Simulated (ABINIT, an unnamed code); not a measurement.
# SnS2 (Berndtite-2T): G0W0 on several meshes in ABINIT, part 2 of 2

Wanted: mesh dependence of G0W0 for SnS2 (Berndtite-2T).

ABINIT 10.8.3; PBEsol and many-body steps on it, plane waves. Known limits of the many-body steps: not at the basis limit; no spin-orbit coupling; coarse k mesh.

So far. Step 4 (3×3×2): The gap on the mesh goes from 1.82 eV to 2.80 eV, a correction of +0.98 eV. Step 5 (Empty states on the mesh, 6×6×4 mesh, 106 bands): On this mesh the gap is 1.366 eV.

The database entry behind the starting cell differs from later determinations by our own check (c about 0.5 % short), so it need not match the best structure at ambient conditions.

**7. 6×6×4**

This step: G0W0 on PBEsol, plane waves, norm-conserving pseudopotentials.

run.abi reads:

```
acell 3*1.0 Angstrom
rprim 
  3.639000000016 -0.000000000004 0.000000000000
  -1.819500000005 3.151466444388 0.000000000000
  0.000000000000 0.000000000000 5.868000000000
ntypat 2
znucl 50 16
natom 3
typat 1 2 2
xred 
  0.000000000000 0.000000000000 0.000000000000
  0.333333333333 0.666666666667 0.250000000000
  0.666666666667 0.333333333333 0.750000000000
pp_dirpath "pseudos"
pseudos "Sn.upf, S.upf"
ecut 38
ngkpt 6 6 4
nshiftk 1
shiftk 0 0 0
kptopt 1
chksymbreak 0
istwfk *1
occopt 1
irdwfk 1
optdriver 4
nband 98
gwcalctyp 0
ecutsigx 38
symsigma 1
nkptgw 2
kptgw 
  0.0000000000 0.0000000000 0.0000000000
  0.5000000000 0.0000000000 0.2500000000
bdgw 
  15 19
  16 19
ecuteps 5.2
irdscr 1
ppmodel 1
indata_prefix "in"
outdata_prefix "out"
tmpdata_prefix "tmp"
```

The run is started by

```console
OMP_NUM_THREADS=1 mpirun -n 4 abinit run.abi > log
```

Numbers of over 12 decimals in the logs are rounded to 6 here.

What it wrote:

```text
.Version 10.8.3 of ABINIT. v10.8.2 released Aug 2026.

 Symmetries : space group P-3 m 1 (#164); Bravais hP (primitive hexag.)
[... echo of the input left out ...]
== DATASET  1 ==================================================================
-   mpi_nproc: 4, omp_nthreads: 1 (-1 if OMP is not activated)

--- !DatasetInfo
iteration_state: {dtset: 1, }
dimensions: {natom: 3, nkpt: 24, mband: 98, nsppol: 1, nspinor: 1, nspden: 1, mpw: 5155, }
cutoff_energies: {ecut:  38.0, pawecutdg:  -1.0, }
electrons: {nelect:   3.40000000E+01, charge:   0.00000000E+00, occopt:   1.00000000E+00, tsmear:   1.00000000E-02, }

 SIGMA: Calculation of the GW corrections

 Based on a program developped by R.W. Godby, V. Olevano, G. Onida, and L. Reining.
 Incorporated in ABINIT by V. Olevano, G.-M. Rignanese, and M. Torrent.
.Using double precision arithmetic ; gwpc =  8

[... cell and pseudopotentials left out ...]
--------------------------------------------------------------------------------

 ==== K-mesh for the wavefunctions ====
 Number of points in the irreducible wedge :    24
[... list of points left out ...]
 Together with 12 symmetry operations and time-reversal symmetry
 yields   144 points in the full Brillouin Zone.

 ==== Q-mesh for screening function ====
 Number of points in the irreducible wedge :    24
[... list of points left out ...]
 Together with 12 symmetry operations and time-reversal symmetry
 yields   144 points in the full Brillouin Zone.

 vcoul_init : cutoff-mode = AUXILIARY_FUNCTION
 q-points for optical limit:   1
     1)      0.000010    0.000020    0.000030
 setmesh: FFT mesh size selected  =    36x   36x   64
          total number of points  =        82944

 Number of electrons calculated from density =   34.0000; Expected =   34.0000
[...]
number of omega for Sigma on real axis              0
 max omega for Sigma on real axis  [eV]           0.00
 zcut for avoiding poles [eV]                     0.10

 EPSILON^-1 parameters (SCR file):
 dimension of the eps^-1 matrix on file            263
 dimension of the eps^-1 matrix used               263
 number of plane-waves for wavefunctions          5155
 number of bands                                    98
 number of q-points in IBZ                          24
 number of frequencies                               2
 number of real frequencies                          1
 number of imag frequencies                          1

 matrix elements of self-energy operator (all in [eV])

 Perturbative Calculation

--- !SelfEnergy_ee
iteration_state: {dtset: 1, }
kpoint     : [   0.000,    0.000,    0.000, ]
spin       : 1
KS_gap     :    1.859
QP_gap     :    2.954
Delta_QP_KS:    1.095
data: !SigmaeeData |
     Band     E0 <VxcDFT>   SigX SigC(E0)      Z dSigC/dE  Sig(E)    E-E0       E
       15   4.435 -13.546 -16.165   2.000   0.770  -0.299 -14.023  -0.476   3.959
       16   4.435 -13.546 -16.165   2.000   0.770  -0.299 -14.023  -0.476   3.959
       17   4.824 -13.394 -16.290   2.168   0.768  -0.303 -13.953  -0.559   4.265
[...]
--- !SelfEnergy_ee
iteration_state: {dtset: 1, }
kpoint     : [   0.500,    0.000,    0.250, ]
spin       : 1
KS_gap     :    1.859
QP_gap     :    2.897
Delta_QP_KS:    1.039
data: !SigmaeeData |
     Band     E0 <VxcDFT>   SigX SigC(E0)      Z dSigC/dE  Sig(E)    E-E0       E
[...]
18   6.190 -12.647  -9.072  -2.924   0.797  -0.254 -12.128   0.519   6.709
       19   9.254 -10.885  -6.336  -3.936   0.805  -0.241 -10.392   0.493   9.747

== END DATASET(S) ==============================================================
================================================================================

 -outvars: echo values of variables after computation  --------
           etotal      0.0000000000E+00
            nband          98
             nkpt          24
          spgroup         164
 [... the other variables as echoed above ...]

 Calculation completed.
```

Numbers from this step:

```
G0W0 gap on the points computed              : 2.444 eV
starting gap on the mesh                     : 1.366 eV
k of the valence top                         : 0, 0, 0
k of the conduction bottom                   : 0.5, 0, 0.25
Z at the valence top                         : 0.768
Z at the conduction bottom                   : 0.797
least direct G0W0 gap on the computed points : 2.898 eV
```

Against G0W0 in ABINIT (3×3×2 mesh, 98 bands, screening to 141.5 eV, Godby-Needs plasmon pole), the gap moves by −0.357 eV.

**8. Side by side**

```
  run   mesh  bands  screening cutoff (eV)  DFT gap (eV)  gap on the mesh (eV)  direct (eV)  ε∞ used
3×3×2  3×3×2     98                  141.5         1.819                 2.801        2.864    11.86
6×6×4  6×6×4     98                  141.5         1.366                 2.444        2.898     8.12
```

**9. Results**

| Property | Result |
| --- | --- |
| 3×3×2 | 2.801 eV |
| 6×6×4 | 2.444 eV |
| known limits | not at the basis limit; no spin-orbit coupling; coarse k mesh |

What this shows: 6×6×4: −0.357 eV against 3×3×2, −0.453 eV of it in the start. Bands and cutoff are finite, so the gap is not at the basis limit. The miss can reach some tenths of an eV and take either sign; the mesh is an error of its own. In the G0W0 runs levels were corrected at 2 k points alone, so a gap called «on the mesh» is the least over those, and an edge elsewhere would be missed. A denser mesh or path gives a starting gap of 1.32 eV: the GW mesh misses a band edge, so its gaps are not the fundamental one. The 3×3×2 mesh is coarse for this cell, which bears on the long-range parts of exchange and screening. The many-body steps are scalar-relativistic: spin-orbit coupling is not in them.

[Paths, hosts, dates, memory and timing lines, banners, echoed tables and standing remarks are left out of the program output.]

[Logs are printed without paths, hosts, clocks, repeated set-up lines and the standing remarks that a program may print on its own settings, such as how far it seeks lower states.]

[Runs of the session that timed out or met a known fault of the program may be left out.]

[Hosts, paths, dates, database ids (printed as entryN), source tags and the programs' standing remarks are cut or masked in the printed files.]

[G0W0 gaps are taken among the corrected bands and points alone; a level outside them can change the order at an edge.]

[Where the unnamed code stands beside ABINIT at settings called matched, ABINIT's density can come from a denser mesh and the files from another edition; pairs whose starting gaps differed by over 0.03 eV were left out, so agreement reads better than it is.]
